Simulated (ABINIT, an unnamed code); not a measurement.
# How the form of the self-energy moves the gap of AlN (P6_3mc), part 2 of 2

How much does the gap of AlN (P6_3mc) depend on the approximation to the self-energy?

ABINIT 10.8.3.22 (patched build); LDA and many-body steps on it, plane waves. Known limits of the many-body steps: not at the basis limit; coarse k mesh.

So far. Step 6 (G0W0, Hybertsen-Louie plasmon pole): Against G0W0 in ABINIT (3×3×2 mesh, 58 bands, screening to 141.5 eV, Godby-Needs plasmon pole), the gap moves by −0.007 eV. Step 7 (One-shot COHSEX): Against G0W0 in ABINIT (3×3×2 mesh, 58 bands, screening to 141.5 eV, Godby-Needs plasmon pole), the gap moves by +1.333 eV.

The database entry behind the starting cell differs from later determinations by our own check (inner coordinate u about 0.002 short), so it need not match the best structure at ambient conditions.

**8. One-shot Hartree-Fock**

This step: one-shot Hartree-Fock on LDA, plane waves, norm-conserving pseudopotentials.

Input file run.abi:

```
acell 3*1.0 Angstrom
rprim 
  3.113000000011 -0.000000000003 0.000000000000
  -1.556500000003 2.695937081992 0.000000000000
  0.000000000000 0.000000000000 4.981000000000
ntypat 2
znucl 13 7
natom 4
typat 1 1 2 2
xred 
  0.333333333333 0.666666666667 0.000000000000
  0.666666666667 0.333333333333 0.500000000000
  0.333333333333 0.666666666667 0.380000000000
  0.666666666667 0.333333333333 0.880000000000
pp_dirpath "pseudos"
pseudos "Al.upf, N.upf"
ecut 36
ngkpt 3 3 2
nshiftk 1
shiftk 0 0 0
kptopt 1
chksymbreak 0
istwfk *1
occopt 1
irdwfk 1
optdriver 4
nband 12
gwcalctyp 5
ecutsigx 36
symsigma 1
nkptgw 1
kptgw 
  0.0000000000 0.0000000000 0.0000000000
bdgw 
  6 10
ixc_sigma 40
fftgw 31
indata_prefix "in"
outdata_prefix "out"
tmpdata_prefix "tmp"
```

The run is started by

```console
$ abinit run.abi > log
```

Numbers of over 12 decimals in the logs are rounded to 6 here.

Output:

```text
.Version 10.8.3.22 of ABINIT. v10.8.2 released Aug 2026.

 Symmetries : space group P6_3 m c (#186); Bravais hP (primitive hexag.)
[... echo of the input left out ...]
== DATASET  1 ==================================================================
-   mpi_nproc: 1, omp_nthreads: -1 (-1 if OMP is not activated)

--- !DatasetInfo
iteration_state: {dtset: 1, }
dimensions: {natom: 4, nkpt: 6, mband: 12, nsppol: 1, nspinor: 1, nspden: 1, mpw: 2934, }
cutoff_energies: {ecut:  36.0, pawecutdg:  -1.0, }
[...]
8   5.659 -16.916 -20.711   0.000   1.000   0.000 -20.711  -3.795   1.864
        9   9.914 -12.734  -7.790   0.000   1.000   0.000  -7.790   4.944  14.858
       10  12.222 -11.070  -5.601   0.000   1.000   0.000  -5.601   5.468  17.690

== END DATASET(S) ==============================================================
================================================================================

 -outvars: echo values of variables after computation  --------
           etotal      0.0000000000E+00
            nband          12
             nkpt           6
          spgroup         186
 [... the other variables as echoed above ...]

 Calculation completed.
```

This step gave:

- quasiparticle gap on the points computed: 12.99 eV
- starting gap on the mesh: 4.255 eV
- k of the valence top: 0, 0, 0
- k of the conduction bottom: 0, 0, 0
- least direct quasiparticle gap on the computed points: 12.99 eV

Against G0W0 in ABINIT (3×3×2 mesh, 58 bands, screening to 141.5 eV, Godby-Needs plasmon pole), the gap moves by +7.400 eV.

**9. Screening, 3×3×2 mesh, 58 bands, screening to 141.5 eV**

This step: RPA screening on LDA, plane waves, norm-conserving pseudopotentials.

Changes to run.abi since step 8:

```diff
@@ -25,14 +25,14 @@
 irdwfk 1
-optdriver 4
-nband 12
-gwcalctyp 5
-ecutsigx 36
-symsigma 1
-nkptgw 1
-kptgw 
-  0.0000000000 0.0000000000 0.0000000000
-bdgw 
-  6 10
-ixc_sigma 40
-fftgw 31
+optdriver 3
+nband 58
+ecuteps 5.2
+inclvkb 2
+awtr 1
+symchi 1
+gwcalctyp 2
+nfreqre 16
+freqremax 40 eV
+nfreqim 8
+spmeth 1
+nomegasf 120
 indata_prefix "in"
```

The run is started by

```console
$ abinit run.abi > log
```

Output:

```text
.Version 10.8.3.22 of ABINIT. v10.8.2 released Aug 2026.

 Symmetries : space group P6_3 m c (#186); Bravais hP (primitive hexag.)
[... echo of the input left out ...]
== DATASET  1 ==================================================================
-   mpi_nproc: 1, omp_nthreads: -1 (-1 if OMP is not activated)

--- !DatasetInfo
iteration_state: {dtset: 1, }
dimensions: {natom: 4, nkpt: 6, mband: 58, nsppol: 1, nspinor: 1, nspden: 1, mpw: 2934, }
cutoff_energies: {ecut:  36.0, pawecutdg:  -1.0, }
electrons: {nelect:   1.60000000E+01, charge:   0.00000000E+00, occopt:   1.00000000E+00, tsmear:   1.00000000E-02, }

 SCREENING: Calculation of the susceptibility and dielectric matrices

 Based on a program developped by R.W. Godby, V. Olevano, G. Onida, and L. Reining.
 Incorporated in ABINIT by V. Olevano, G.-M. Rignanese, and M. Torrent.
.Using double precision arithmetic ; gwpc =  8

[... cell and pseudopotentials left out ...]
--------------------------------------------------------------------------------

 ==== K-mesh for the wavefunctions ====
 Number of points in the irreducible wedge :     6
[... list of points left out ...]
 Together with 12 symmetry operations and time-reversal symmetry
 yields    18 points in the full Brillouin Zone.

 ==== Q-mesh for the screening function ====
 Number of points in the irreducible wedge :     6
[... list of points left out ...]
 Together with 12 symmetry operations and time-reversal symmetry
 yields    18 points in the full Brillouin Zone.

 setmesh: FFT mesh size selected  =    20x   20x   36
          total number of points  =        14400

 vcoul_init : cutoff-mode = AUXILIARY_FUNCTION
 q-points for optical limit:   1
     1)      0.000010    0.000020    0.000030

- screening: taking advantage of time-reversal symmetry
- Maximum band index for partially occupied states nbvw = 8
- Remaining bands to be divided among processors   nbcw = 50
- Number of bands treated by each node ~50

 Number of electrons calculated from density =   16.0000; Expected =   16.0000
 average of density, n =  0.056718
 r_s =    1.6146
 omega_plasma =   22.9728 [eV]

 calculating chi0 at frequencies [eV] :
  1    0.000000E+00    0.000000E+00
  2    2.666667E+00    0.000000E+00
  3    5.333333E+00    0.000000E+00
[...]
23    0.000000E+00    5.850781E+01
 24    0.000000E+00    8.237963E+01

--------------------------------------------------------------------------------
  q-point number  1        q = ( 0.000000, 0.000000, 0.000000) [r.l.u.]
--------------------------------------------------------------------------------
[... chi0 elements left out ...]
  [... further frequencies ...]

 No. of calculated frequencies >  15, stop printing
 For q-point:  0.000010 0.000020 0.000030
  dielectric constant =   5.0557
  dielectric constant without local fields =   5.5303

  Average fulfillment of the sum rule on Im[epsilon] for q-point    1 :     64.61  [%]
[... wings left out ...]
  q-point number  2        q = ( 0.333333, 0.000000, 0.000000) [r.l.u.]
--------------------------------------------------------------------------------
[... chi0 elements left out ...]
  [... further frequencies ...]

 No. of calculated frequencies >  15, stop printing
  Average fulfillment of the sum rule on Im[epsilon] for q-point    2 :     72.34  [%]

 [... 4 further q-points ...]
```

Numbers from this step:

```yaml
eps_infinity_with_local_fields_on_this_mesh_along_the_program_s_q_direction: 5.056
the_same_without_local_fields: 5.530
plasma_frequency: 22.97 eV
plane_waves_in_the_screening_matrix: 147
```

**10. G0W0, contour deformation**

This step: G0W0 on LDA, plane waves, norm-conserving pseudopotentials.

Changes to run.abi since step 9:

```diff
@@ -25,14 +25,14 @@
 irdwfk 1
-optdriver 3
+optdriver 4
 nband 58
+gwcalctyp 2
+ecutsigx 36
+symsigma 1
+nkptgw 1
+kptgw 
+  0.0000000000 0.0000000000 0.0000000000
+bdgw 
+  6 10
 ecuteps 5.2
-inclvkb 2
-awtr 1
-symchi 1
-gwcalctyp 2
-nfreqre 16
-freqremax 40 eV
-nfreqim 8
-spmeth 1
-nomegasf 120
+irdscr 1
 indata_prefix "in"
```

The run is started by

```console
$ abinit run.abi > log
```

Output:

```text
.Version 10.8.3.22 of ABINIT. v10.8.2 released Aug 2026.

 Symmetries : space group P6_3 m c (#186); Bravais hP (primitive hexag.)
[... echo of the input left out ...]
== DATASET  1 ==================================================================
-   mpi_nproc: 1, omp_nthreads: -1 (-1 if OMP is not activated)

--- !DatasetInfo
iteration_state: {dtset: 1, }
dimensions: {natom: 4, nkpt: 6, mband: 58, nsppol: 1, nspinor: 1, nspden: 1, mpw: 2934, }
cutoff_energies: {ecut:  36.0, pawecutdg:  -1.0, }
[...]
7   5.481 -16.826 -20.889   3.577   0.776  -0.289 -17.204  -0.377   5.104
[...]
10  12.222 -11.070  -5.601  -4.087   0.812  -0.232  -9.948   1.121  13.343
       10   0.000   0.000   0.000  -0.001   0.000   0.000  -0.000  -0.000  -0.000

== END DATASET(S) ==============================================================
================================================================================

 -outvars: echo values of variables after computation  --------
           etotal      0.0000000000E+00
            nband          58
             nkpt           6
          spgroup         186
 [... the other variables as echoed above ...]

 Calculation completed.
```

This step gave:

| Item | Value |
| --- | --- |
| G0W0 gap on the points computed | 5.623 eV |
| starting gap on the mesh | 4.255 eV |
| k of the valence top | 0, 0, 0 |
| k of the conduction bottom | 0, 0, 0 |
| least direct G0W0 gap on the computed points | 5.623 eV |

Against G0W0 in ABINIT (3×3×2 mesh, 58 bands, screening to 141.5 eV, Godby-Needs plasmon pole), the gap moves by +0.029 eV.

**11. Side by side**

```csv
run,mesh,bands,screening cutoff (eV),DFT gap (eV),gap on the mesh (eV),direct (eV),ε∞ used
"G0W0, Godby-Needs plasmon pole",3×3×2,58,141.5,4.255,5.594,5.594,5.05
"G0W0, Engel-Farid plasmon pole",3×3×2,58,141.5,4.255,5.626,5.626,5.05
"G0W0, Hybertsen-Louie plasmon pole",3×3×2,58,141.5,4.255,5.587,5.587,5.05
one-shot COHSEX,3×3×2,58,141.5,4.255,6.927,6.927,5.05
one-shot Hartree-Fock,3×3×2,-,-,4.255,12.994,12.994,-
"G0W0, contour deformation",3×3×2,58,141.5,4.255,5.623,5.623,5.06
```

**12. Results**

* G0W0, Godby-Needs plasmon pole: 5.594 eV
* G0W0, Engel-Farid plasmon pole: 5.626 eV
* G0W0, Hybertsen-Louie plasmon pole: 5.587 eV
* one-shot COHSEX: 6.927 eV
* one-shot Hartree-Fock: 12.994 eV
* G0W0, contour deformation: 5.623 eV
* known limits: not at the basis limit; coarse k mesh

In words: G0W0, Engel-Farid plasmon pole: +0.032 eV against G0W0, Godby-Needs plasmon pole. G0W0, Hybertsen-Louie plasmon pole: −0.007 eV against G0W0, Godby-Needs plasmon pole. One-shot COHSEX: +1.333 eV against G0W0, Godby-Needs plasmon pole. One-shot Hartree-Fock: +7.400 eV against G0W0, Godby-Needs plasmon pole. G0W0, contour deformation: +0.029 eV against G0W0, Godby-Needs plasmon pole. Bare exchange alone opens the gap to 12.99 eV; against G0W0, correlation takes back 7.40 eV. Static COHSEX lies above G0W0: it lacks the factor Z and overstates the Coulomb hole of the filled states. Bands and cutoff are finite, so the gap is not at the basis limit. The miss can reach some tenths of an eV and take either sign; the mesh is an error of its own. In the G0W0 runs levels were corrected at 1 k point alone, so a gap called «on the mesh» is the least over those, and an edge elsewhere would be missed. The 3×3×2 mesh is coarse for this cell, which bears on the long-range parts of exchange and screening.

[Paths, hosts, dates, memory and timing lines, banners, echoed tables and standing remarks are left out of the program output.]

[Logs are printed without paths, hosts, clocks, repeated set-up lines and the standing remarks that a program may print on its own settings, such as how far it seeks lower states.]

[Runs of the session that timed out or met a known fault of the program may be left out.]

[Hosts, paths, dates, database ids (printed as entryN), source tags and the programs' standing remarks are cut or masked in the printed files.]

[G0W0 gaps are taken among the corrected bands and points alone; a level outside them can change the order at an edge.]

[Where the unnamed code stands beside ABINIT at settings called matched, ABINIT's density can come from a denser mesh and the files from another edition; pairs whose starting gaps differed by over 0.03 eV were left out, so agreement reads better than it is.]
